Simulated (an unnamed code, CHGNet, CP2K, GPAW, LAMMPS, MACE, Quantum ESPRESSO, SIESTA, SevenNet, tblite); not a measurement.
# Quantum ESPRESSO runs on water on Al(100) at 300 K (96 atoms)

How near does Quantum ESPRESSO come to plane waves for water on Al(100) at 300 K (96 atoms)?

Program: Quantum ESPRESSO 7.5. Level of theory: the method is named at each step. Results are calculated unless marked as measured.

## 1. Set-up

The cell holds 96 atoms: 36 Al, 20 O and 40 H. Its edges and angles: a = 8.591 Å, b = 8.591 Å, c = 16.805 Å, α = 90.0°, β = 90.0°, γ = 90.0°. It derives from Al (Al(100), 4 layers of 3 x 3 atoms, a = 4.05 A). 20 H2O placed at random, at 0.997 g/cm³, on a fixed slab of Al(100), 4 layers of 3 x 3 atoms, a = 4.05 Å, filling the gap to the slab's periodic image; overlaps pushed apart, then 10 ps at 400 K with 12-6 metals of Heinz, Vaia, Farmer and Naik (J. Phys. Chem. C 112, 17281 (2008)); SPC/E water (Berendsen, Grigera and Straatsma, J. Phys. Chem. 91, 6269 (1987)). Snapshot after 20 ps at 300 K and fixed volume. Regions: solid, 36 atoms (36 Al); liquid, 60 atoms (20 O and 40 H). The structure's axis is c.

The yardstick, on the same geometry:

* method: Kohn-Sham DFT, PBE, PAW, plane waves (unnamed code); cutoff 420 eV, Γ point, fermi-dirac smearing of 0.05 eV; PAW set soft_2
* r.m.s. force component: 0.5394 eV/Å
* longest force: 1.726 eV/Å
* pressure: -0.3417 GPa
* SCF cycles: 14
* time: 7.2 s on 8 threads of Arm Neoverse V2, shared host
* CPU time: 46 s

## 2. PBE, sssp-1.3.0-efficiency, 60/480 Ry

Method: Kohn-Sham DFT, PBE, SSSP efficiency 1.3.0 pseudopotentials, plane waves.

pw.in reads:

```
&control
  calculation = 'scf'
  pseudo_dir = './pseudo'
  outdir = './tmp'
  disk_io = 'none'
  tprnfor = .true.
  tstress = .true.
/
&system
  ibrav = 0
  nat = 96
  ntyp = 3
  ecutwfc = 60
  ecutrho = 480
  nosym = .true.
  occupations = 'smearing'
  smearing = 'fd'
  degauss = 0.003675
/
&electrons
  conv_thr = 4.8e-07
  electron_maxstep = 100
  mixing_beta = 0.2
  mixing_mode = 'local-TF'
  diagonalization = 'david'
/
ATOMIC_SPECIES
Al 26.982 Al.upf
O 15.999 O.upf
H 1.008 H.upf
CELL_PARAMETERS angstrom
8.59135 0.00000 0.00000
0.00000 8.59135 0.00000
0.00000 0.00000 16.80510
ATOMIC_POSITIONS crystal
Al 0.16667 0.16667 0.00000
Al 0.50000 0.16667 0.00000
Al 0.83334 0.16667 0.00000
Al 0.16667 0.50000 0.00000
Al 0.50000 0.50000 0.00000
Al 0.83334 0.50000 0.00000
Al 0.16667 0.83334 0.00000
Al 0.50000 0.83334 0.00000
Al 0.83334 0.83334 0.00000
Al 0.00000 0.00000 0.12050
Al 0.33334 0.00000 0.12050
Al 0.66667 0.00000 0.12050
Al 0.00000 0.33334 0.12050
Al 0.33334 0.33334 0.12050
Al 0.66667 0.33334 0.12050
Al 0.00000 0.66667 0.12050
Al 0.33334 0.66667 0.12050
Al 0.66667 0.66667 0.12050
Al 0.16667 0.16667 0.24100
Al 0.50000 0.16667 0.24100
Al 0.83334 0.16667 0.24100
Al 0.16667 0.50000 0.24100
Al 0.50000 0.50000 0.24100
Al 0.83334 0.50000 0.24100
Al 0.16667 0.83334 0.24100
Al 0.50000 0.83334 0.24100
Al 0.83334 0.83334 0.24100
Al 0.00000 0.00000 0.36150
Al 0.33334 0.00000 0.36150
Al 0.66667 0.00000 0.36150
Al 0.00000 0.33334 0.36150
Al 0.33334 0.33334 0.36150
Al 0.66667 0.33334 0.36150
Al 0.00000 0.66667 0.36150
Al 0.33334 0.66667 0.36150
Al 0.66667 0.66667 0.36150
O 0.65277 0.02541 0.83906
H 0.76845 0.01505 0.84297
H 0.62351 0.13797 0.84140
O 0.35035 0.33040 0.85162
H 0.32863 0.22072 0.86815
H 0.46362 0.35326 0.85876
O 0.13334 0.41116 0.52572
H 0.05392 0.44247 0.48526
H 0.13051 0.29567 0.53298
O 0.75386 0.50029 0.51452
H 0.64464 0.46720 0.52623
H 0.76371 0.61519 0.52260
O 0.50599 0.78413 0.53022
H 0.50526 0.67488 0.50970
H 0.61567 0.82268 0.53308
O 0.68990 0.35744 0.85719
H 0.80508 0.34311 0.86161
H 0.66468 0.47105 0.85817
O 0.26792 0.62238 0.83352
H 0.27304 0.51220 0.85253
[... 36 atom lines left out ...]
H 0.51031 0.69665 0.85865
O 0.15308 0.07909 0.52899
H 0.03846 0.09930 0.52949
H 0.17221 0.96449 0.52541
K_POINTS gamma
```

Command:

```
$ OMP_NUM_THREADS=1 mpirun -np 4 pw.x -in pw.in > output.txt
```

Output:

```text
Program PWSCF
     gamma-point specific algorithms are used
     one sub-group per band group will be used
     scalapack distributed-memory algorithm (size of sub-group:  2*  2 procs)
     Parallelization info
     sticks:   dense  smooth     PW     G-vecs:    dense   smooth      PW
     Min        2515    1259    313               371692   131375   16422
     Max        2518    1262    316               371698   131382   16428
     Sum       10065    5041   1257              1486781   525509   65703
     bravais-lattice index     =            0
     lattice parameter (alat)  =      16.2353  a.u.
     unit-cell volume          =    8370.6759 (a.u.)^3
     number of atoms/cell      =           96
     number of atomic types    =            3
     number of electrons       =       268.00
     number of Kohn-Sham states=          161
     kinetic-energy cutoff     =      60.0000  Ry
     charge density cutoff     =     480.0000  Ry
     scf convergence threshold =      4.8E-07
     mixing beta               =       0.2000
     number of iterations used =            8  local-TF  mixing
     Exchange-correlation= PBE
                           (   1   4   3   4   0   0   0)
     crystal axes: (cart. coord. in units of alat)
               a(1) = (   1.000000   0.000000   0.000000 )
               a(2) = (   0.000000   1.000000   0.000000 )
               a(3) = (   0.000000   0.000000   1.956049 )
     reciprocal axes: (cart. coord. in units 2 pi/alat)
               b(1) = (  1.000000  0.000000  0.000000 )
               b(2) = (  0.000000  1.000000  0.000000 )
               b(3) = (  0.000000  0.000000  0.511235 )
     PseudoPot. # 1 for Al:
     Pseudo is Projector augmented-wave + core cor, Zval =  3.0
     PseudoPot. # 2 for O :
     Pseudo is Projector augmented-wave + core cor, Zval =  6.0
     PseudoPot. # 3 for H :
     Pseudo is Ultrasoft, Zval =  1.0
     atomic species   valence    mass     pseudopotential
     Al                3.00    26.98200     Al( 1.00)
     O                 6.00    15.99900     O ( 1.00)
     H                 1.00     1.00800     H ( 1.00)
     No symmetry found
   Cartesian axes
     number of k points=     1  Fermi-Dirac smearing, width (Ry)=  0.0037
                       cart. coord. in units 2pi/alat
        k(    1) = (   0.0000000   0.0000000   0.0000000), wk =   2.0000000
     Dense  grid:   743391 G-vectors     FFT dimensions: ( 120, 120, 225)
     Smooth grid:   262755 G-vectors     FFT dimensions: (  81,  81, 160)
     Initial potential from superposition of free atoms
     starting charge     267.9171, renormalised to     268.0000
     Starting wfcs are  264 randomized atomic wfcs
     Self-consistent Calculation
     iteration #  1     ecut=    60.00 Ry     beta= 0.20
     total energy              =   -2302.91044179 Ry
     estimated scf accuracy    <      11.96585358 Ry
     iteration #  2     ecut=    60.00 Ry     beta= 0.20
     total energy              =   -2300.66639398 Ry
     estimated scf accuracy    <       8.11802953 Ry
     iteration #  3     ecut=    60.00 Ry     beta= 0.20
     total energy              =   -2301.75896767 Ry
     estimated scf accuracy    <       0.81075683 Ry
     iteration #  4     ecut=    60.00 Ry     beta= 0.20
     total energy              =   -2301.71374448 Ry
     estimated scf accuracy    <       0.64753683 Ry
     iteration #  5     ecut=    60.00 Ry     beta= 0.20
     total energy              =   -2301.73343367 Ry
     estimated scf accuracy    <       0.53967234 Ry
     iteration #  6     ecut=    60.00 Ry     beta= 0.20
     total energy              =   -2301.66751379 Ry
     estimated scf accuracy    <       0.24167411 Ry
[...]
negative rho (up, down):  4.442E-04 0.000E+00
[...]
c_bands:  2 eigenvalues not converged
     negative rho (up, down):  2.580E-05 0.000E+00
[...]
total energy              =   -2301.67880234 Ry
[...]
iteration # 22     ecut=    60.00 Ry     beta= 0.20
     total energy              =   -2301.67880232 Ry
     estimated scf accuracy    <       0.00000130 Ry
     iteration # 23     ecut=    60.00 Ry     beta= 0.20
     total energy              =   -2301.67880233 Ry
     estimated scf accuracy    <       0.00000075 Ry
     iteration # 24     ecut=    60.00 Ry     beta= 0.20
     End of self-consistent calculation
          k = 0.0000 0.0000 0.0000 ( 32852 PWs)   bands (ev):
   -18.7653 -18.5615 -18.4363 -18.4033 -18.3765 -18.3224 -18.2417 -18.1944
   -18.0697 -17.9951 -17.9868 -17.8760 -17.8084 -17.6682 -17.6497 -17.6230
   -17.4891 -17.3867 -17.3377 -17.1284  -7.0769  -6.9880  -6.9121  -6.8944
    -6.7350  -6.7018  -6.5076  -6.4703  -6.3878  -6.3224  -6.2916  -6.2499
    -6.2116  -6.0950  -6.0600  -6.0170  -5.8995  -5.7686  -5.4549  -5.2347
    -4.9567  -4.9117  -4.3021  -4.2975  -4.2927  -4.2850  -3.9839  -3.7379
[...]
4.2111   4.2174   4.2482   4.3350   4.3593   4.7085   4.7517   4.7630
     4.7820   5.2347   5.3159   5.3374   5.3540   5.4669   5.7681   5.8448
     5.8600   5.8818   5.8867   5.9934   6.1038   6.1519   6.1837   7.0404
     7.2370
     the Fermi energy is     4.1511 ev
!    total energy              =   -2301.67880214 Ry
     estimated scf accuracy    <       0.00000031 Ry
     smearing contrib. (-TS)   =      -0.03392954 Ry
     internal energy E=F+TS    =   -2301.64487260 Ry
     The total energy is F=E-TS. E is the sum of the following terms:
     one-electron contribution =    -636.82850571 Ry
     hartree contribution      =     434.41925742 Ry
     xc contribution           =    -268.97784144 Ry
     ewald contribution        =    -391.73996162 Ry
     one-center paw contrib.   =   -1438.51782126 Ry
     convergence has been achieved in  24 iterations
     Forces acting on atoms (cartesian axes, Ry/au):
     atom    1 type  1   force =    -0.00355404   -0.00141841    0.05040585
     atom    2 type  1   force =     0.00176609   -0.00660014    0.05544774
     atom    3 type  1   force =     0.00578035   -0.00919353    0.05264170
     atom    4 type  1   force =     0.00052705    0.00208633    0.05571970
     atom    5 type  1   force =    -0.00336638   -0.00185492    0.05840109
     atom    6 type  1   force =     0.00171536    0.00711738    0.05833025
[...]
atom   94 type  2   force =    -0.01099415    0.01033046    0.01798669
     atom   95 type  3   force =     0.02725954   -0.01257130   -0.01380318
     atom   96 type  3   force =    -0.02586987    0.00934578    0.00342904
     Total force =     0.352452     Total SCF correction =     0.000934
     Computing stress (Cartesian axis) and pressure
          total   stress  (Ry/bohr**3)                   (kbar)     P=       -4.59
  -0.00000715   0.00002321   0.00000636           -1.05        3.41        0.94
   0.00002321  -0.00000661   0.00003710            3.41       -0.97        5.46
   0.00000636   0.00003710  -0.00007987            0.94        5.46      -11.75
     Message from routine punch:
     Nothing written, as per user request (disk_io='none')
```

Banners, paths, timers and routine set-up lines are dropped from the logs unmarked, and long logs keep their key lines alone; longer cuts are marked.

Numbers from this run, and their distance from the reference:

| Quantity | Value |
| --- | --- |
| r.m.s. force component | 0.534 eV/Å |
| r.m.s. difference of force components | 11.04 meV/Å |
| longest difference of force vectors | 38.36 meV/Å |
| force difference over r.m.s. force | 2.046 % |
| slope of forces against the reference's | 0.9898 |
| correlation of force components | 0.9998 |
| pressure | -0.459 GPa |
| pressure difference | -0.1173 GPa |

Length of the force difference by element (eV/Å):

```csv
element,atoms,mean,most
Al,36,0.0032,0.0045
H,40,0.028,0.038
O,20,0.010,0.017
```

A closer look about H86, picked at random: 9 atoms, nearest first, numbered in the order of the input, with positions taken from that point.

```csv
atom,x,y,z,distance (Å),bonds,Fx,Fy,Fz (eV/Å)
H86,0.00,0.00,0.00,0.00,1,-0.52,-0.09,-0.03
O85,-0.97,0.06,-0.21,1.00,2,0.23,-1.14,0.39
H87,-1.42,-0.81,-0.01,1.63,1,0.61,1.07,0.01
O49,1.73,0.10,0.06,1.73,2,-0.25,-0.42,0.26
H50,1.72,-0.84,-0.28,1.94,1,0.49,0.74,0.40
H96,-1.14,1.65,-0.02,2.00,1,-0.67,0.24,0.09
H81,0.49,0.76,2.14,2.33,1,-0.64,-0.41,0.87
H77,0.29,-2.63,-0.11,2.65,1,0.44,-0.68,0.23
H51,2.67,0.43,0.11,2.71,1,-0.09,-0.53,0.02
```

Forces lie 2.0 % from the reference's.

The difference per atom is largest on H (0.028 eV/Å on average, against 0.010 on O).

## 3. What came out

* force difference from the reference: QE PBE, sssp-1.3.0-efficiency, 60/480 Ry, 2.0 %

In words: PBE on plane waves or a grid with other potentials, cutoffs or grids differs from the reference by 2.0 % (QE PBE, sssp-1.3.0-efficiency, 60/480 Ry) of the r.m.s. force; this holds the reference's own error, so differences of a few per cent don't tell which side is nearer the exact PBE result (QE's 60 Ry are 816 eV, against the reference's 420 eV). With short bonds to hydrogen, sets of potentials differ among themselves by several per cent in forces even at converged cutoffs, so the reference isn't exact here either. The network of contacts between molecules at the start is that of the classical potential that made the cell, and needn't be the one that DFT or experiment would give. The reference's PBE has no dispersion term, which matters for the binding between molecules or layers. The electronic-structure runs sample only Γ, in a cell whose shortest periodic width is 9 Å, which is coarse for a cell with partly filled levels.

[Also dropped from logs without a mark: logging warnings of Python, and SIESTA's first energy breakdown and zero terms.]

[Logs are printed without paths, hosts, clocks, repeated set-up lines and the standing remarks that a program may print on its own settings, such as how far it seeks lower states.]

[Hosts, paths, dates, database ids (printed as entryN), source tags and the programs' standing remarks are cut or masked in the printed files.]
